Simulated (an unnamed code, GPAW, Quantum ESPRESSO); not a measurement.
# Trilayer ABC graphene: surface electronic structure, part 5 of 7

Aim: the bands that angle-resolved photoemission would see on trilayer ABC graphene, and the vacuum level.

What experiments report for this system:
- Work function, 3 ML region: 4.45 eV (threshold X-PEEM, erfc fit, Schottky corrected; furnace (CCS) grown on 6H-SiC(000-1), 3 ML region; local micron-scale region on SiC; graphene electron-doped by interface charge transfer; Schottky-corrected threshold). “Microscopic correlation between chemical and electronic states in epitaxial graphene on SiC(000-1)”, 2011, arxiv:1104.1359.

unnamed code, Quantum ESPRESSO 7.5 and GPAW 26.7.0; DFT, PBEsol, plane-wave PAW, default files, scalar-relativistic (the session's first sound run).

So far, work function, upper face (eV): step 3 (relaxation, PBEsol) 4.32; step 4 (bands by layer, PBEsol) 4.32; step 5 (with LDA) 4.54; step 7 (Quantum ESPRESSO: planar potential) 4.32.

### Step 8. Projected DOS and spectra (continued)

Level of this step: DFT, PBEsol, plane waves, ultrasoft GBRV pseudopotentials, scalar-relativistic (Quantum ESPRESSO).

Maxima picked by a test of local sharpness, so broad peaks and shoulders can be missing; peaks within 0.45 eV of a curve's cut are left out. Valence peaks, by row, the first 40 of 64 rows:

```csv
photon energy (eV),binding energy (eV),height (% of the maximum within 13 eV),main shell,its share (%)
21.2,10.18,36.08,C 2p,93.49
21.2,8.876,43.33,C 2p,94.72
21.2,8.076,59.26,C 2p,96.55
21.2,6.526,100,C 2p,98.93
21.2,4.726,72.69,C 2p,99.4
21.2,4.026,66.53,C 2p,99.69
21.2,3.226,58.46,C 2p,99.9
21.2,2.326,47.21,C 2p,99.97
100,18.73,70.96,C 2s,91.11
100,18.13,69.96,C 2s,87.09
100,17.53,69.73,C 2s,83.85
100,16.83,70.15,C 2s,80.8
100,15.98,71.56,C 2s,77.95
100,15.08,73.99,C 2s,75.95
100,14.23,82.41,C 2s,76.23
100,12.33,60.57,C 2s,57.81
100,10.23,54.1,C 2p,57.32
100,8.876,58.9,C 2p,63.36
100,8.076,70.99,C 2p,72.94
100,6.576,100,C 2p,89.08
100,4.726,69.53,C 2p,94.04
100,4.026,61.91,C 2p,96.74
900,19.03,179.7,C 2s,99.51
900,18.18,167.2,C 2s,98.99
900,17.53,160.6,C 2s,98.66
900,16.83,156.2,C 2s,98.35
900,15.98,154.2,C 2s,98.04
900,15.08,155.7,C 2s,97.81
900,14.23,174,C 2s,97.84
900,13.33,91.66,C 2s,96.51
900,12.28,100,C 2s,95.14
900,10.28,68.63,C 2s,91.52
900,9.576,64.91,C 2s,91.15
900,8.876,65.66,C 2s,89.1
900,8.126,62.28,C 2s,84.17
900,6.726,50.17,C 2s,68.36
1487,19.03,183.3,C 2s,99.73
1487,18.18,170.2,C 2s,99.44
1487,17.53,163.2,C 2s,99.25
1487,16.83,158.5,C 2s,99.08
```

Spectra as before, but with a recipe of its own (widths, and in some runs the light), which changes peak heights and what is resolved: Gaussian 0.35 eV, Lorentzian 0.2 eV plus 0 times the binding energy, linear light, analyser at 0°, emission 0° from the normal, Fermi edge at 77 K; some photon energies differ too.

### Step 9. Quantum ESPRESSO: bands

The bands are solved at chosen points on the fixed potential, and their plane-wave coefficients give each state's share by layer.

Contents of bands.in:

```
&control
  calculation = 'bands'
  prefix = 'pes'
  outdir = './tmp'
  pseudo_dir = './pp'
  verbosity = 'high'
/
&system
  ibrav = 0
  nat = 6
  ntyp = 1
  ecutwfc = 40.0
  ecutrho = 200.0
  occupations = 'smearing'
  nbnd = 20
  smearing = 'fd'
  degauss = 0.00367
/
&electrons
  conv_thr = 3.6e-08
  mixing_beta = 0.3
  electron_maxstep = 120
  mixing_mode = 'local-TF'
  diago_full_acc = .true.
/
ATOMIC_SPECIES
C 12.0110 c_pbesol_v1.2.uspp.F.UPF
CELL_PARAMETERS angstrom
 2.456454649 -0.000000000 0.000000000
 1.228117091 2.127415769 0.000000000
 0.000000000 0.000000000 22.006311964
ATOMIC_POSITIONS crystal
C 0.860926228 0.860926228 0.659188690
C 0.194275483 0.194275483 0.659159071
C 0.185059276 0.185059276 0.500014810
C 0.518408531 0.518408531 0.499985190
C 0.509192325 0.509192325 0.340840929
C 0.842541579 0.842541579 0.340811310
K_POINTS crystal
48
 -0.33333333 0.33333333 0.00000000 1
 -0.36666667 0.31666667 0.00000000 1
 -0.40000000 0.30000000 0.00000000 1
 -0.43333333 0.28333333 0.00000000 1
 -0.46666667 0.26666667 0.00000000 1
 0.50000000 0.25000000 0.00000000 1
 ! [... 40 more points ...]
 -0.36666667 0.26666667 0.00000000 1
 -0.35000000 0.30000000 0.00000000 1
```

On the command line:

```console
OMP_NUM_THREADS=1 mpirun -n 4 pw.x -nk 4 -in bands.in > bands.out
```

What it wrote:

```text
[banner, memory and clock lines left out]
Program PWSCF v.7.5 starts

          URL

     Atomic positions and unit cell read from directory:
     ./tmp/pes.save/

     G-vector sticks info

     bravais-lattice index     =            0
     lattice parameter (alat)  =       4.6420  a.u.
     unit-cell volume          =     776.0773 (a.u.)^3
     number of atoms/cell      =            6
     number of atomic types    =            1
     number of electrons       =        24.00
     number of Kohn-Sham states=           20
     kinetic-energy cutoff     =      40.0000  Ry
     charge density cutoff     =     200.0000  Ry
     Exchange-correlation= SLA  PW   PSX  PSC
                           (   1   4  10   8   0   0   0)

     celldm(1)=   4.642027  celldm(2)=   0.000000  celldm(3)=   0.000000
     celldm(4)=   0.000000  celldm(5)=   0.000000  celldm(6)=   0.000000

     crystal axes: (cart. coord. in units of alat)
               a(1) = (   1.000000  -0.000000   0.000000 )
               a(2) = (   0.499955   0.866051   0.000000 )
               a(3) = (   0.000000   0.000000   8.958566 )

     reciprocal axes: (cart. coord. in units 2 pi/alat)
               b(1) = (  1.000000 -0.577281  0.000000 )
               b(2) = (  0.000000  1.154666 -0.000000 )
               b(3) = ( -0.000000  0.000000  0.111625 )

     PseudoPot. # 1 for C  read from file:
     ./pp/c_pbesol_v1.2.uspp.F.UPF
     Pseudo is Ultrasoft + core correction, Zval =  4.0
     Generated by new atomic code, or converted to UPF format
     Using radial grid of  721 points,  4 beta functions with:
                l(1) =   0
                l(2) =   0
                l(3) =   1
                l(4) =   1
     Q(r) pseudized with  8 coefficients,  rinner =    1.100   1.100   1.100

     atomic species   valence    mass     pseudopotential
     C                 4.00    12.01100     C ( 1.00)

     No symmetry found

                                    s                        frac. trans.

      isym =  1     identity

 cryst.   s( 1) = (     1          0          0      )
                  (     0          1          0      )
                  (     0          0          1      )

 cart.    s( 1) = (  1.0000000  0.0000000  0.0000000 )
                  (  0.0000000  1.0000000  0.0000000 )
                  (  0.0000000  0.0000000  1.0000000 )

   Cartesian axes

     site n.     atom                  positions (alat units)
         1        C      tau(   1) = (   1.2913507   0.7456063   5.9053856  )
         2        C      tau(   2) = (   0.2914045   0.1682525   5.9051203  )
         3        C      tau(   3) = (   0.2775806   0.1602708   4.4794159  )
         4        C      tau(   4) = (   0.7775895   0.4489684   4.4791505  )
         5        C      tau(   5) = (   0.7637656   0.4409867   3.0534461  )
         6        C      tau(   6) = (   1.2637746   0.7296842   3.0531807  )

   Crystallographic axes

     site n.     atom                  positions (cryst. coord.)
         1        C      tau(   1) = (  0.8609262  0.8609262  0.6591887  )
         2        C      tau(   2) = (  0.1942755  0.1942755  0.6591591  )
         3        C      tau(   3) = (  0.1850593  0.1850593  0.5000148  )
         4        C      tau(   4) = (  0.5184085  0.5184085  0.4999852  )
         5        C      tau(   5) = (  0.5091923  0.5091923  0.3408409  )
         6        C      tau(   6) = (  0.8425416  0.8425416  0.3408113  )

     number of k points=    48  Fermi-Dirac smearing, width (Ry)=  0.0037
                       cart. coord. in units 2pi/alat
        k(    1) = (  -0.3333333   0.5773157   0.0000000), wk =   0.0416667
        k(    2) = (  -0.3666667   0.5773140   0.0000000), wk =   0.0416667
        k(    3) = (  -0.4000000   0.5773123   0.0000000), wk =   0.0416667
        k(    4) = (  -0.4333333   0.5773105   0.0000000), wk =   0.0416667
        k(    5) = (  -0.4666667   0.5773088   0.0000000), wk =   0.0416667
        k(    6) = (   0.5000000   0.0000259   0.0000000), wk =   0.0416667
        k(    7) = (   0.4666667   0.0000242   0.0000000), wk =   0.0416667
        k(    8) = (   0.4333333   0.0000225   0.0000000), wk =   0.0416667
        k(    9) = (   0.4000000   0.0000207   0.0000000), wk =   0.0416667
        k(   10) = (   0.3666667   0.0000190   0.0000000), wk =   0.0416667
        k(   11) = (   0.3333333   0.0000173   0.0000000), wk =   0.0416667
        k(   12) = (   0.3000000   0.0000155   0.0000000), wk =   0.0416667
        k(   13) = (   0.2666667   0.0000138   0.0000000), wk =   0.0416667
        k(   14) = (   0.2333333   0.0000121   0.0000000), wk =   0.0416667
        k(   15) = (   0.2000000   0.0000104   0.0000000), wk =   0.0416667
        k(   16) = (   0.1666667   0.0000086   0.0000000), wk =   0.0416667
[...]
cryst. coord.
[...]
k(   41) = (  -0.4666667   0.0666667   0.0000000), wk =   0.0416667
        k(   42) = (  -0.4500000   0.1000000   0.0000000), wk =   0.0416667
        k(   43) = (  -0.4333333   0.1333333   0.0000000), wk =   0.0416667
        k(   44) = (  -0.4166667   0.1666667   0.0000000), wk =   0.0416667
        k(   45) = (  -0.4000000   0.2000000   0.0000000), wk =   0.0416667
        k(   46) = (  -0.3833333   0.2333333   0.0000000), wk =   0.0416667
        k(   47) = (  -0.3666667   0.2666667   0.0000000), wk =   0.0416667
        k(   48) = (  -0.3500000   0.3000000   0.0000000), wk =   0.0416667

     Dense  grid:    37183 G-vectors     FFT dimensions: (  24,  24, 192)

     Smooth grid:    26675 G-vectors     FFT dimensions: (  20,  20, 180)

     The potential is recalculated from file :
     ./tmp/pes.save/charge-density

     negative rho (up, down):  1.268E-04 0.000E+00
     Starting wfcs are   24 randomized atomic wfcs

     Band Structure Calculation
     Davidson diagonalization with overlap

     Computing kpt #:     1  of    12 on this pool

     Computing kpt #:     2  of    12 on this pool

     Computing kpt #:     3  of    12 on this pool

     Computing kpt #:     4  of    12 on this pool

     Computing kpt #:     5  of    12 on this pool

     Computing kpt #:     6  of    12 on this pool

     Computing kpt #:     7  of    12 on this pool

     Computing kpt #:     8  of    12 on this pool

     Computing kpt #:     9  of    12 on this pool

     Computing kpt #:    10  of    12 on this pool

     Computing kpt #:    11  of    12 on this pool

     Computing kpt #:    12  of    12 on this pool

     ethr =  1.50E-10,  avg # of iterations = 69.0

     End of band structure calculation

          k =-0.3333 0.5773 0.0000 (  3255 PWs)   bands (ev):

   -11.7122 -11.7099 -11.6784 -11.6777 -11.6456 -11.6435  -9.7993  -9.7989
    -9.7949   0.5961   0.6121   0.8621   0.8729   1.1227   1.1413  11.1824
    11.2957  11.3060  13.5111  13.5333

          k =-0.3667 0.5773 0.0000 (  3261 PWs)   bands (ev):

   -12.1469 -12.1119 -12.0731 -11.3509 -11.3289 -11.3034  -9.6850  -9.6758
    -9.6636   0.1179   0.3496   0.5979   1.1802   1.3822   1.5602  11.2222
    11.3177  11.3718  13.1054  13.6251

          k =-0.4000 0.5773 0.0000 (  3269 PWs)   bands (ev):

   -12.6982 -12.6558 -12.6094 -10.9679 -10.9471 -10.9223  -9.4042  -9.3913
    -9.3755  -0.4677  -0.1771   0.1231   1.7049   1.8957   2.0810  11.3140
    11.3818  11.5101  12.4592  13.3983

          k =-0.4333 0.5773 0.0000 (  3287 PWs)   bands (ev):

   -13.2791 -13.2319 -13.1807 -10.5531 -10.5334 -10.5096  -9.0360  -9.0220
    -9.0052  -1.0793  -0.7445  -0.3965   2.2776   2.4618   2.6458  11.3355
    11.3818  11.6506  11.7611  12.8533

          k =-0.4667 0.5773 0.0000 (  3289 PWs)   bands (ev):

   -13.8574 -13.8066 -13.7518 -10.1075 -10.0888 -10.0661  -8.6144  -8.6004
    -8.5836  -1.6987  -1.3280  -0.9386   2.8905   3.0690   3.2492  10.8672
    11.0601  11.3407  11.7343  12.3317

          k = 0.5000 0.0000 0.0000 (  3311 PWs)   bands (ev):

   -14.4189 -14.3650 -14.3070  -9.6319  -9.6144  -9.5928  -8.1553  -8.1419
    -8.1256  -2.3132  -1.9130  -1.4884   3.5396   3.7125   3.8876  10.1397
    10.4454  10.9075  11.6508  11.7031

          k = 0.4667 0.0000 0.0000 (  3317 PWs)   bands (ev):

   -14.9558 -14.8992 -14.8384  -9.1276  -9.1111  -9.0907  -7.6677  -7.6551
    -7.6395  -2.9130  -2.4881  -2.0339   4.2215   4.3884   4.5575   9.4207
     9.7594  10.3009  11.0350  11.4199

          k = 0.4333 0.0000 0.0000 (  3331 PWs)   bands (ev):

   -15.4637 -15.4046 -15.3413  -8.5960  -8.5807  -8.5614  -7.1586  -7.1469
    -7.1322  -3.4902  -3.0448  -2.5656   4.9320   5.0926   5.2548   8.7357
     9.0825   9.6482  10.4352  10.9117

          k = 0.4000 0.0000 0.0000 (  3335 PWs)   bands (ev):

[...]
8.4390   9.0120   9.8527  10.3348

          k = 0.3667 0.0000 0.0000 (  3321 PWs)   bands (ev):

[...]
7.8384   8.4138   9.2989   9.7661

          k = 0.3333 0.0000 0.0000 (  3307 PWs)   bands (ev):

[...]
7.4536   7.8615   8.7825   9.2312

          k = 0.3000 0.0000 0.0000 (  3331 PWs)   bands (ev):

[...]
8.0724   8.1937   8.3120   8.7398

          k = 0.2667 0.0000 0.0000 (  3329 PWs)   bands (ev):

[...]
8.2958   8.6953   8.8160   8.9279

          k = 0.2333 0.0000 0.0000 (  3331 PWs)   bands (ev):

[...]
7.9023   9.4182   9.5331   9.6163

          k = 0.2000 0.0000 0.0000 (  3357 PWs)   bands (ev):

[...]
7.5601   9.3441   9.6199   9.8079

          k = 0.1667 0.0000 0.0000 (  3341 PWs)   bands (ev):

[...]
7.2700   9.1008   9.3876   9.6204

          k = 0.1333 0.0000 0.0000 (  3339 PWs)   bands (ev):

[...]
k = 0.1000 0.0000 0.0000 (  3341 PWs)   bands (ev):

[...]
k = 0.0667 0.0000 0.0000 (  3343 PWs)   bands (ev):

[...]
k = 0.0333 0.0000 0.0000 (  3341 PWs)   bands (ev):

[...]
k = 0.0000 0.0000 0.0000 (  3359 PWs)   bands (ev):

[...]
k = 0.0278-0.0160 0.0000 (  3343 PWs)   bands (ev):

[...]
k = 0.0556-0.0321 0.0000 (  3340 PWs)   bands (ev):

[...]
k = 0.0833-0.0481 0.0000 (  3332 PWs)   bands (ev):

[...]
k = 0.1111-0.0641 0.0000 (  3328 PWs)   bands (ev):

[...]
k = 0.1389-0.0802 0.0000 (  3318 PWs)   bands (ev):

[...]
k = 0.1667-0.0962 0.0000 (  3324 PWs)   bands (ev):

[...]
k = 0.1944-0.1122 0.0000 (  3318 PWs)   bands (ev):

[...]
k = 0.2222-0.1283 0.0000 (  3322 PWs)   bands (ev):

[...]
k = 0.2500-0.1443 0.0000 (  3320 PWs)   bands (ev):

[...]
k = 0.2778-0.1604 0.0000 (  3330 PWs)   bands (ev):

[...]
k = 0.3056-0.1764 0.0000 (  3324 PWs)   bands (ev):

[...]
k = 0.3333-0.1924 0.0000 (  3310 PWs)   bands (ev):

[...]
k = 0.3611-0.2085 0.0000 (  3316 PWs)   bands (ev):

[...]
k = 0.3889-0.2245 0.0000 (  3306 PWs)   bands (ev):

[...]
k = 0.4167-0.2405 0.0000 (  3324 PWs)   bands (ev):

[...]
k = 0.4444-0.2566 0.0000 (  3326 PWs)   bands (ev):

[...]
k = 0.4722-0.2726 0.0000 (  3314 PWs)   bands (ev):

[...]
k = 0.5000-0.2886 0.0000 (  3324 PWs)   bands (ev):

[...]
k =-0.4833 0.3175 0.0000 (  3318 PWs)   bands (ev):

[...]
k =-0.4667 0.3464 0.0000 (  3300 PWs)   bands (ev):

[...]
8.8188   8.9296  12.0774  12.0930

          k =-0.4500 0.3752 0.0000 (  3312 PWs)   bands (ev):

[...]
9.3680   9.4872  12.1559  12.1887

          k =-0.4333 0.4041 0.0000 (  3286 PWs)   bands (ev):

[...]
10.0760  10.2117  12.2259  12.3104

          k =-0.4167 0.4330 0.0000 (  3290 PWs)   bands (ev):

[...]
10.8900  11.0591  12.1778  12.3599

          k =-0.4000 0.4618 0.0000 (  3274 PWs)   bands (ev):

   -12.7784 -12.7531 -12.7229 -11.8590 -11.8406 -11.8211  -8.0269  -8.0034
    -7.9758  -0.8658  -0.6742  -0.4561   2.0992   2.2076   2.2498  11.5456
    11.6490  11.9297  11.9754  12.1875

          k =-0.3833 0.4907 0.0000 (  3278 PWs)   bands (ev):

   -12.5592 -12.5346 -12.5051 -11.6821 -11.6666 -11.6501  -8.6516  -8.6270
    -8.5983  -0.5541  -0.3657  -0.1485   1.9407   1.9778   2.0013  11.6149
    11.6997  11.7480  12.5227  12.7903

          k =-0.3667 0.5196 0.0000 (  3268 PWs)   bands (ev):

   -12.3068 -12.2829 -12.2541 -11.5281 -11.5186 -11.5081  -9.2267  -9.2043
    -9.1778  -0.1971  -0.0138   0.2032   1.6244   1.7069   1.7363  11.3897
    11.4706  11.5262  13.1534  13.1786

          k =-0.3500 0.5484 0.0000 (  3264 PWs)   bands (ev):

   -12.0213 -11.9984 -11.9702 -11.4836 -11.4795 -11.4741  -9.6533  -9.6404
    -9.6232   0.2017   0.3726   0.5924   1.2050   1.3597   1.4432  11.2358
    11.3335  11.3646  13.3686  13.3812

     XML data file, pseudopotentials, collected wavefunctions

```

A(k,E), total over k along the path and E. Zero: Fermi level.

Ten even steps from '_' (0.0 eV⁻¹) to '@' (7.1 eV⁻¹), each cell a mean:
```
______::..__________..::--::..____________..________________
______--__________________________________--________________
____::..__________________________________..::______________
____--______________________________________--==----..______
__::::________________________________________::----++==____
..--__________________________________________________::==__
++..____________________________________________________..++
**______________________________________________________..**
::::____________________________________________________--::
__--..________________________________________________==::__
____--____________________________________________::==::____
____::..____________________________________::======::______
____..::______________--@@==______________..--::..__________
______::::__________++@@++@@##..__________::..______________
________::..______++**______++**..______::::________________
________..::____--==::______..--++..__..::__________________
__________::..__==--__________--..++==::..__________________
__________..::++--..____________--..****..__________________
____________==++++______________==--::--++--..______________
____________==**::..__________..::++..____--****==__________
__________--::--::::::::..::::::::--____________::--________
__________----__..::::::::::::::....::____________::..______
```
Columns: k along the path (Å⁻¹) from 0 to 4.03; rows upwards: E (eV) from -7.7 to 3.7.

Peaks of A(k,E) at the labelled points: for each region the eleven nearest the zero at most, each over 6 % of that point's highest, and the highest may be left out; weight and spread sum the levels within three half widths or 0.3 eV, so near peaks share levels. Peaks of the spectral function:

```csv
point,weight on,E (eV),A (1/eV),weight near the peak,rms spread of levels (eV)
K,total,-0.26,7.363,4,0.132
K,total,0,7.95,6,0.216
K,total,0.26,7.345,4,0.132
K,top,-0.26,2.011,1.48,0.124
K,top,0,3.544,1.992,0.187
K,top,0.26,2.076,1.503,0.126
K,middle,-0.26,3.342,1.04,0.037
K,middle,0.26,3.193,0.995,0.038
Γ,total,-7.14,3.28,1,0
Γ,total,-2.98,19.07,6,0.004
Γ,total,3.44,3.489,1,0
Γ,top,-7.14,0.866,0.257,0
Γ,top,-2.98,6.359,2,0.003
Γ,top,3.44,1.216,0.344,0
Γ,middle,-7.14,1.548,0.485,0
Γ,middle,-2.98,6.352,2,0.004
Γ,middle,3.44,0.399,0.123,0
M,total,-6.42,9.406,3,0.011
M,total,-2.6,4.032,2,0.099
M,total,-2.4,4.36,3,0.172
M,total,-2.2,3.908,2,0.111
M,total,1.44,3.732,2,0.133
M,total,1.72,4.234,3,0.189
M,total,1.88,4.023,2,0.097
M,top,-6.42,3.15,1,0.009
M,top,-2.4,1.857,0.996,0.15
M,top,-2.2,1.186,0.762,0.106
M,top,1.44,1.09,0.76,0.128
M,top,1.7,1.819,0.995,0.166
M,middle,-6.42,3.107,1,0.013
M,middle,-2.6,1.791,0.551,0.035
M,middle,-2.18,1.556,0.475,0.042
M,middle,1.44,1.553,0.481,0.054
M,middle,1.9,1.765,0.549,0.037
```

Levels are drawn here with a half width of 0.1 eV, so heights of A(k,E) don't compare between steps with other widths.

[end of part 5 of 7]

[Logs are printed without paths, hosts, clocks, repeated set-up lines and the standing remarks that a program may print on its own settings, such as how far it seeks lower states.]

[Hosts, paths, dates, database ids (printed as entryN), source tags and the programs' standing remarks are cut or masked in the printed files.]

[Maps of the electrostatic potential energy from the unnamed code leave out the sawtooth potential of an applied field or a dipole correction, so their vacuum need not be flat; work functions include it.]
